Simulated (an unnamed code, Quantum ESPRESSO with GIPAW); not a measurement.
**1H and 19F NMR of NH4F, calculated**

What would the 1H NMR spectrum of NH4F look like, and which site gives which line?

Calculated with Quantum ESPRESSO with GIPAW 8.0dev (patched build); DFT, PBEsol, plane-wave PAW (pslibrary 1.0.0 recipes), scalar-relativistic, GIPAW; a patched development version of the program.

### 1. The starting structure

It takes space group P6_3mc (No. 186, hexagonal). The conventional cell has a = 4.436 Å, b = 4.436 Å, c = 7.158 Å, α = 90.00°, β = 90.00°, γ = 120.00°. Nearest to F lie 4 H at 1.64 to 1.65 Å. N has 4 H at 1.06 Å nearest. H has 1 N at 1.06 Å nearest. H has 1 N at 1.06 Å nearest. Farther neighbours and most contacts between anions are not listed.

The cell is an entry of the Crystallography Open Database; it need not be the form that is stable at ambient conditions.

This structure had its atoms relaxed beforehand (DFT, PBEsol, plane-wave PAW (pslibrary 1.0.0 recipes), Quantum ESPRESSO with GIPAW), starting from the database entry, since shieldings follow bond lengths closely.

### 2. The SCF step

GIPAW is a response on top of the ground state, so the wavefunctions come first. Their errors pass straight into the induced current, hence the tight threshold. No empty states are asked for: the response is solved without them. The mesh has a spacing of 0.44 Å⁻¹ at most. The PAW files were made with ld1.x from the pslibrary 1.0.0 recipes, with GIPAW reconstruction switched on (the recipe of F slightly mended, as the packaged one fails to give a sound file).

The input, run_scf.py:

```python
from ase import Atoms
from ase.calculators.espresso import Espresso, EspressoProfile

atoms = Atoms(
    ['F', 'F', 'N', 'N', 'H', 'H', 'H', 'H', 'H', 'H', 'H', 'H'],
    cell=[
        [4.43600000, 0.00000000, 0.00000000],
        [-2.21800000, 3.84168869, 0.00000000],
        [0.00000000, 0.00000000, 7.15800000],
    ],
    scaled_positions=[
        [0.66666667, 0.33333333, 0.49722804],
        [0.33333333, 0.66666667, -0.00277196],
        [0.66666667, 0.33333333, 0.87450357],
        [0.33333333, 0.66666667, 0.37450357],
        [0.53663302, 0.07326603, 0.92340839],
        [0.07326603, 0.53663302, 0.42340839],
        [0.53663302, 0.46336698, 0.92340839],
        [0.46336698, 0.92673397, 0.42340839],
        [0.92673397, 0.46336698, 0.92340839],
        [0.46336698, 0.53663302, 0.42340839],
        [0.66666667, 0.33333333, 0.72654320],
        [0.33333333, 0.66666667, 0.22654320],
    ],
    pbc=True,
)
atoms.calc = Espresso(
    profile=EspressoProfile(command='mpirun -np 4 pw.x -nk 4', pseudo_dir='./'),
    pseudopotentials={
        'F': 'F.pbesol-n-kjpaw_psl.1.0.0-gipaw.UPF',
        'N': 'N.pbesol-n-kjpaw_psl.1.0.0-gipaw.UPF',
        'H': 'H.pbesol-kjpaw_psl.1.0.0-gipaw.UPF',
    },
    input_data={
        'control': {'calculation': 'scf', 'prefix': 'x', 'outdir': './tmp/'},
        'system': {'ecutwfc': 55, 'ecutrho': 340, 'nbnd': 16},
        'electrons': {'conv_thr': 1.0e-10, 'mixing_beta': 0.7, 'electron_maxstep': 100},
    },
    kpts=(4, 4, 2),
    koffset=(0, 0, 0),
)
print('energy', atoms.get_potential_energy(), 'eV')
```

ASE writes espresso.pwi from it and starts pw.x, whose log goes to espresso.pwo.

The input, espresso.pwi:

```
&CONTROL
   calculation      = 'scf'
   outdir           = './tmp/'
   prefix           = 'x'
   pseudo_dir       = './'
/
&SYSTEM
   nbnd             = 16
   ecutwfc          = 55
   ecutrho          = 340
   ntyp             = 3
   nat              = 12
   ibrav            = 0
/
&ELECTRONS
   electron_maxstep = 100
   conv_thr         = 1e-10
   mixing_beta      = 0.7
/
&IONS
/
&CELL
/
&FCP
/
&RISM
/
ATOMIC_SPECIES
F 18.998403163 F.pbesol-n-kjpaw_psl.1.0.0-gipaw.UPF
N 14.007 N.pbesol-n-kjpaw_psl.1.0.0-gipaw.UPF
H 1.008 H.pbesol-kjpaw_psl.1.0.0-gipaw.UPF

K_POINTS automatic
4 4 2  0 0 0

CELL_PARAMETERS angstrom
4.43600000000000 0.00000000000000 0.00000000000000
-2.21800000000000 3.84168869000000 0.00000000000000
0.00000000000000 0.00000000000000 7.15800000000000

ATOMIC_POSITIONS angstrom
F 2.2180000222 1.2805628839 3.5591583103  
F -0.0000000222 2.5611258061 -0.0198416897  
N 2.2180000222 1.2805628839 6.2596965541  
N -0.0000000222 2.5611258061 2.6806965541  
H 2.2180000222 0.2814652788 6.6097572556  
H -0.8652439293 2.0615770036 3.0307572556  
H 1.3527561151 1.7801116864 6.6097572556  
H -0.0000000222 3.5602234112 3.0307572556  
H 3.0832439293 1.7801116864 6.6097572556  
H 0.8652438849 2.0615770036 3.0307572556  
H 2.2180000222 1.2805628839 5.2005962256  
H -0.0000000222 2.5611258061 1.6215962256
```

Started as:

```
python run_scf.py
```

Log:

```text
Warning: card &CELL ignored
Warning: card &FCP ignored
Warning: card &RISM ignored
[...]
as large as its charge; the limit is 4.5
     Functions over the limit replaced by smooth ones with the moment of the charge, as mend_augmentation asks: 2
     This moves results (see INPUT_PW). Waves and levels in the save fit builds from 8.0dev_s219 on
     using ibrav=0 with symmetry is DISCOURAGED, use correct ibrav instead

     bravais-lattice index     =            0
     lattice parameter (alat)  =       8.3828  a.u.
     unit-cell volume          =     823.1936 (a.u.)^3
     number of atoms/cell      =           12
     number of atomic types    =            3
     number of electrons       =        32.00
     number of Kohn-Sham states=           16
     kinetic-energy cutoff     =      55.0000  Ry
     charge density cutoff     =     340.0000  Ry
     scf convergence threshold =      1.0E-10
     mixing beta               =       0.7000
     number of iterations used =            8  plain     mixing
     Exchange-correlation= SLA-PW-PSX-PSC
                           (   1   4  10   8   0   0   0)
[...]
F                 7.00    18.99840     F ( 1.00)
     N                 5.00    14.00700     N ( 1.00)
     H                 1.00     1.00800     H ( 1.00)

     12 Sym. Ops. (no inversion) found ( 6 have fractional translation)
[...]
number of k points=     8
[...]
Dense  grid:    87229 G-vectors     FFT dimensions: (  50,  50,  80)

     Smooth grid:    45411 G-vectors     FFT dimensions: (  40,  40,  64)

     Check: negative core charge=   -0.000005

     Initial potential from superposition of free atoms

     starting charge      31.9999, renormalised to      32.0000
     Starting wfcs are   24 randomized atomic wfcs

     Self-consistent Calculation

     iteration #  1     ecut=    55.00 Ry     beta= 0.70
     Davidson diagonalization with overlap
     ethr =  1.00E-02,  avg # of iterations =  2.0

     total energy              =    -182.45959829 Ry
     estimated scf accuracy    <       1.14698871 Ry

     iteration #  2     ecut=    55.00 Ry     beta= 0.70
     Davidson diagonalization with overlap
     ethr =  3.58E-03,  avg # of iterations =  2.0

     total energy              =    -182.79914747 Ry
     estimated scf accuracy    <       0.53182790 Ry

     iteration #  3     ecut=    55.00 Ry     beta= 0.70
     Davidson diagonalization with overlap
     ethr =  1.66E-03,  avg # of iterations =  2.0

     total energy              =    -182.87955420 Ry
     estimated scf accuracy    <       0.01481299 Ry

[...]
total energy              =    -182.88534300 Ry
[...]
iteration # 11     ecut=    55.00 Ry     beta= 0.70
     Davidson diagonalization with overlap
     ethr =  9.91E-11,  avg # of iterations =  2.0

     total energy              =    -182.88534300 Ry
     estimated scf accuracy    <          9.3E-09 Ry

     iteration # 12     ecut=    55.00 Ry     beta= 0.70
     Davidson diagonalization with overlap
     ethr =  2.90E-11,  avg # of iterations =  2.5

     End of self-consistent calculation
     [one-electron energies left out]

!    total energy              =    -182.88534300 Ry
     total all-electron energy =      -626.370129 Ry
     estimated scf accuracy    <          8.0E-11 Ry

     The total energy is the sum of the following terms:
     one-electron contribution =    -120.94751804 Ry
     hartree contribution      =      72.47991395 Ry
     xc contribution           =     -35.92330908 Ry
     ewald contribution        =     -61.81438098 Ry
     one-center paw contrib.   =     -36.68004886 Ry

     convergence has been achieved in  12 iterations
[...]
JOB DONE.
```

Run time: 6.9 s. Hardware: 4 MPI ranks of Arm Neoverse V2, shared host; peak memory 0.46 GiB.

It converged in 12 cycles to an estimated accuracy of 8e-11 Ry, on 8 irreducible k-points.

### 3. Shieldings

A uniform field breaks periodicity, so gipaw.x applies it as a wave of small q and takes the limit. It solves for the first-order states, builds the induced current and gets the field at each nucleus by Biot–Savart; the PAW spheres add what the smooth waves miss near the nuclei. pawproj makes the reconstruction use the PAW data sets' own projectors.

The input, nmr.in:

```
&inputgipaw
  job = 'nmr'
  prefix = 'x'
  tmp_dir = './tmp/'
  restart_mode = 'from_scratch'
  verbosity = 'low'
  q_gipaw = 0.01
  spline_ps = .true.
  conv_threshold = 1.0d-11
  use_nmr_macroscopic_shape = .false.
  pawproj(1) = .true.
  pawproj(2) = .true.
  pawproj(3) = .true.
/
```

Started as:

```
mpirun -np 4 gipaw.x -in nmr.in > nmr.out
```

Log:

```text
[banner, memory and clock lines left out]
[a note of our patched build left out]

     Parallelizing q-star over 1 images

     IMPORTANT: XC functional enforced from input :
     Exchange-correlation= PBESOL
                           (   1   4  10   8   0   0   0)
     Any further DFT definition will be discarded
     Please, verify this is what you really want

     In N.pbesol-n-kjpaw_psl.1.0.0-gipaw.UPF the largest augmentation function (projectors 1 and 4, L = 1) is 9.4 times
     as large as its charge; the limit is 4.5
     Functions over the limit replaced by smooth ones with the moment of the charge, as in the saved run: 2

     Check: negative core charge=   -0.000005
[...]
projs nearly linearly dependent: l=0  n1,n2= 1, 2  s=  0.99970544
[...]
WARNING: some symmetry operations do not permute x, y and z, so the susceptibility and the shape term are
     wrong: all shieldings move alike (in wurtzite BN nosym gave 13 and 6 ppm more at 3 and 6 points an axis).
     Run pw.x with nosym, and raise the mesh until the susceptibility stays

     alpha_pv=     38.4646 eV

     spline_ps is .false., expect some extrapolation errors

     q-space interpolation up to    66.00 Rydberg

     GIPAW job: nmr
     NMR macroscopic correction: no
[...]
Computing the magnetic susceptibility     isolve=0    ethr=  0.1000E-10
     Starting from scratch
     k-point #    1 of     8      pool #  1    cpu time:       0.5
[...]
End of magnetic susceptibility calculation

     f-sum rule (1st term):
           -28.8478          0.0000         -0.0000
             0.0000        -28.8478         -0.0000
            -0.0000         -0.0000        -28.8513

     f-sum rule (2nd term):
            -0.9493          0.0000          0.0000
             0.0000         -0.9493          0.0000
             0.0000          0.0000         -0.9500

     f-sum rule (should be   -29.7918):
           -29.7971          0.0000         -0.0000
             0.0000        -29.7971         -0.0000
            -0.0000         -0.0000        -29.8013

[... susceptibilities left out ...]
     Contributions to the NMR chemical shifts: -------------------------------

     Macroscopic shape contribution in ppm:                    0.00
             0.0000          0.0000          0.0000
             0.0000          0.0000          0.0000
             0.0000          0.0000          0.0000

     Core contribution in ppm:

     Atom  1  F   pos: (  0.500000  0.288675  0.802335)  core sigma:         305.83
     Atom  2  F   pos: ( -0.000000  0.577350 -0.004473)  core sigma:         305.83
     Atom  3  N   pos: (  0.500000  0.288675  1.411113)  core sigma:         235.22
     Atom  4  N   pos: ( -0.000000  0.577350  0.604305)  core sigma:         235.22
     Atom  5  H   pos: (  0.500000  0.063450  1.490026)  core sigma:           0.00
     Atom  6  H   pos: ( -0.195050  0.464738  0.683218)  core sigma:           0.00
     Atom  7  H   pos: (  0.304950  0.401288  1.490026)  core sigma:           0.00
     Atom  8  H   pos: ( -0.000000  0.802575  0.683218)  core sigma:           0.00
     Atom  9  H   pos: (  0.695050  0.401288  1.490026)  core sigma:           0.00
     Atom 10  H   pos: (  0.195050  0.464738  0.683218)  core sigma:           0.00
     Atom 11  H   pos: (  0.500000  0.288675  1.172362)  core sigma:           0.00
     Atom 12  H   pos: ( -0.000000  0.577350  0.365554)  core sigma:           0.00

     Bare contribution in ppm:

     Atom  1  F   pos: (  0.500000  0.288675  0.802335)  bare sigma:          80.32
[...]
Atom  2  F   pos: ( -0.000000  0.577350 -0.004473)  bare sigma:          80.32
[...]
Atom  3  N   pos: (  0.500000  0.288675  1.411113)  bare sigma:          45.08
[...]
Atom  4  N   pos: ( -0.000000  0.577350  0.604305)  bare sigma:          45.08
[...]
Atom  5  H   pos: (  0.500000  0.063450  1.490026)  bare sigma:          15.27
[...]
Atom  6  H   pos: ( -0.195050  0.464738  0.683218)  bare sigma:          15.27
[...]
Atom  7  H   pos: (  0.304950  0.401288  1.490026)  bare sigma:          15.27
[...]
Atom  8  H   pos: ( -0.000000  0.802575  0.683218)  bare sigma:          15.27
[...]
Atom  9  H   pos: (  0.695050  0.401288  1.490026)  bare sigma:          15.27
[...]
Atom 10  H   pos: (  0.195050  0.464738  0.683218)  bare sigma:          15.27
[...]
Atom 11  H   pos: (  0.500000  0.288675  1.172362)  bare sigma:          15.18
[...]
Atom 12  H   pos: ( -0.000000  0.577350  0.365554)  bare sigma:          15.18
[...]
Diamagnetic contribution in ppm:

     Atom  1  F   pos: (  0.500000  0.288675  0.802335)  dia sigma:          42.88
[...]
Atom  2  F   pos: ( -0.000000  0.577350 -0.004473)  dia sigma:          42.88
[...]
Atom  3  N   pos: (  0.500000  0.288675  1.411113)  dia sigma:           7.48
[...]
Atom  4  N   pos: ( -0.000000  0.577350  0.604305)  dia sigma:           7.48
[...]
Paramagnetic contribution in ppm:

     Atom  1  F   pos: (  0.500000  0.288675  0.802335)  para sigma:         114.95
[...]
Atom  2  F   pos: ( -0.000000  0.577350 -0.004473)  para sigma:         114.95
[...]
Atom  3  N   pos: (  0.500000  0.288675  1.411113)  para sigma:         -30.79
[...]
Atom  4  N   pos: ( -0.000000  0.577350  0.604305)  para sigma:         -30.79
[...]
Atom  5  H   pos: (  0.500000  0.063450  1.490026)  para sigma:           0.00
[...]
Atom  6  H   pos: ( -0.195050  0.464738  0.683218)  para sigma:           0.00
[...]
Atom  7  H   pos: (  0.304950  0.401288  1.490026)  para sigma:           0.00
[...]
Atom  8  H   pos: ( -0.000000  0.802575  0.683218)  para sigma:           0.00
[...]
Atom  9  H   pos: (  0.695050  0.401288  1.490026)  para sigma:           0.00
[...]
Atom 10  H   pos: (  0.195050  0.464738  0.683218)  para sigma:           0.00
[...]
Atom 11  H   pos: (  0.500000  0.288675  1.172362)  para sigma:           0.00
[...]
Atom 12  H   pos: ( -0.000000  0.577350  0.365554)  para sigma:           0.00
[...]
Paramagnetic US occ-occ contribution in ppm:

     Atom  1  F   pos: (  0.500000  0.288675  0.802335)  para_oo sigma:          -0.41
[...]
Atom  2  F   pos: ( -0.000000  0.577350 -0.004473)  para_oo sigma:          -0.41
[...]
Atom  3  N   pos: (  0.500000  0.288675  1.411113)  para_oo sigma:          -0.35
[...]
Atom  4  N   pos: ( -0.000000  0.577350  0.604305)  para_oo sigma:          -0.35
[...]
Atom  5  H   pos: (  0.500000  0.063450  1.490026)  para_oo sigma:           0.00
[...]
Atom  6  H   pos: ( -0.195050  0.464738  0.683218)  para_oo sigma:           0.00
[...]
Atom  7  H   pos: (  0.304950  0.401288  1.490026)  para_oo sigma:           0.00
[...]
Atom  8  H   pos: ( -0.000000  0.802575  0.683218)  para_oo sigma:           0.00
[...]
Atom  9  H   pos: (  0.695050  0.401288  1.490026)  para_oo sigma:           0.00
[...]
Atom 10  H   pos: (  0.195050  0.464738  0.683218)  para_oo sigma:           0.00
[...]
Atom 11  H   pos: (  0.500000  0.288675  1.172362)  para_oo sigma:           0.00
[...]
Atom 12  H   pos: ( -0.000000  0.577350  0.365554)  para_oo sigma:           0.00
[...]
Paramagnetic US L_R Q_R contribution in ppm:

     Atom  1  F   pos: (  0.500000  0.288675  0.802335)  para_lq sigma:        -316.78
[...]
Atom  2  F   pos: ( -0.000000  0.577350 -0.004473)  para_lq sigma:        -316.78
[...]
Atom  3  N   pos: (  0.500000  0.288675  1.411113)  para_lq sigma:         -47.68
[...]
Atom  4  N   pos: ( -0.000000  0.577350  0.604305)  para_lq sigma:         -47.68
[...]
Atom  5  H   pos: (  0.500000  0.063450  1.490026)  para_lq sigma:           0.00
[...]
Atom  6  H   pos: ( -0.195050  0.464738  0.683218)  para_lq sigma:           0.00
[...]
Atom  7  H   pos: (  0.304950  0.401288  1.490026)  para_lq sigma:           0.00
[...]
Atom  8  H   pos: ( -0.000000  0.802575  0.683218)  para_lq sigma:           0.00
[...]
Atom  9  H   pos: (  0.695050  0.401288  1.490026)  para_lq sigma:           0.00
[...]
Atom 10  H   pos: (  0.195050  0.464738  0.683218)  para_lq sigma:           0.00
[...]
Atom 11  H   pos: (  0.500000  0.288675  1.172362)  para_lq sigma:           0.00
[...]
Atom 12  H   pos: ( -0.000000  0.577350  0.365554)  para_lq sigma:           0.00
[...]
Total NMR chemical shifts in ppm: ---------------------------------------
     (adopting the Simpson convention for anisotropy and asymmetry)-----------

     Atom  1  F   pos: (  0.500000  0.288675  0.802335)  Total sigma:         226.79
           226.8772         -0.0000          0.0000
            -0.0000        226.8772         -0.0000
             0.0000         -0.0000        226.6107

     F       1    anisotropy:     -0.27    eta:    0.0000
[...]
Atom  2  F   pos: ( -0.000000  0.577350 -0.004473)  Total sigma:         226.79
[... its tensor is left out ...]
     Atom  3  N   pos: (  0.500000  0.288675  1.411113)  Total sigma:         208.96
           208.9340         -0.0000         -0.0000
            -0.0000        208.9340          0.0000
            -0.0000          0.0000        209.0017

     N       3    anisotropy:      0.07    eta:    0.0000
[...]
Atom  4  N   pos: ( -0.000000  0.577350  0.604305)  Total sigma:         208.96
[... its tensor is left out ...]
     Atom  5  H   pos: (  0.500000  0.063450  1.490026)  Total sigma:          16.22
             5.8015         -0.0000          0.0000
            -0.0000         33.4469         -9.3949
             0.0000         -9.4030          9.4000

     H       5    anisotropy:     30.70    eta:    0.0176
[...]
Atom  6  H   pos: ( -0.195050  0.464738  0.683218)  Total sigma:          16.22
[... its tensor is left out ...]
     Atom  7  H   pos: (  0.304950  0.401288  1.490026)  Total sigma:          16.22
[... its tensor is left out ...]
     Atom  8  H   pos: ( -0.000000  0.802575  0.683218)  Total sigma:          16.22
[... its tensor is left out ...]
     Atom  9  H   pos: (  0.695050  0.401288  1.490026)  Total sigma:          16.22
[... its tensor is left out ...]
     Atom 10  H   pos: (  0.195050  0.464738  0.683218)  Total sigma:          16.22
[... its tensor is left out ...]
     Atom 11  H   pos: (  0.500000  0.288675  1.172362)  Total sigma:          16.13
             5.8030          0.0000         -0.0000
             0.0000          5.8030          0.0000
            -0.0000          0.0000         36.7804

     H      11    anisotropy:     30.98    eta:    0.0000
[...]
Atom 12  H   pos: ( -0.000000  0.577350  0.365554)  Total sigma:          16.13
[... its tensor is left out ...]
```

Wall time 47 s (4 MPI ranks); peak memory 0.38 GiB.

The f-sum rule is met to 0.0095 of 29.8 (0.03 %). Converged shieldings require that this miss be small, but a small miss does not prove them. gipaw.x warns that with these symmetry operations the susceptibility and the shape term are unreliable; the other terms are not touched. This build smooths some augmentation functions of the files as it reads them, which, it says, moves results; by how much was not measured here.

From the symmetric part of each tensor, with principal values σ11 ≤ σ22 ≤ σ33: σ_iso is their mean, the span is σ33 − σ11 and the skew 3(σ_iso − σ22)/span. (gipaw.x prints an anisotropy in another convention.)

```
site  atom no.  atoms in cell  σ_iso (ppm)  span (ppm)  skew
   F         1              2        226.8         0.3     -
   N         3              2        209.0         0.1     -
H(1)         5              6        16.22       30.88  0.98
H(2)        11              2        16.13       30.98  1.00
```

The macroscopic shape term is switched off. For a spherical sample the valence susceptibility of this run would add about 5 ppm to every site, a rough estimate, since the susceptibility converges slowly and lacks part of the PAW terms, above all in hexagonal and trigonal cells. Differences within the crystal don't depend on it, but shieldings of different compounds can't be compared to better than a few ppm without it.

An axis of order three or more runs through F, N and H(2), so two principal values coincide and the skew is ±1. In this run the largest span is that of H(2) (site symmetry 3m), with principal values 5.80, 5.80 and 36.78 ppm. On H(1) the most shielded direction lies along its short bond to N. On H(2) the most shielded direction lies along its short bond to N.

How the isotropic values are made up (ppm). The core part is that of the free atom's core; bare is the current of the smooth valence states; the last two are what the PAW spheres add to the diamagnetic and the paramagnetic current:

| site | core | bare | reconstruction, dia | reconstruction, para |
| --- | --- | --- | --- | --- |
| F | 305.8 | 80.3 | 42.9 | -202.2 |
| N | 235.2 | 45.1 | 7.5 | -78.8 |
| H(1) | 0.0 | 15.3 | 0.9 | 0.0 |
| H(2) | 0.0 | 15.2 | 0.9 | 0.0 |

[end of part 1 of 2]

[Banner, clock, file and message-heading lines were taken out of the pw.x and gipaw.x logs.]

[Logs are printed without paths, hosts, clocks, repeated set-up lines and the standing remarks that a program may print on its own settings, such as how far it seeks lower states.]

[Hosts, paths, dates, database ids (printed as entryN), source tags and the programs' standing remarks are cut or masked in the printed files.]

[Where no reference line passes its bar on scatter, no shift is given, so a measured shift of this compound may stand uncompared.]
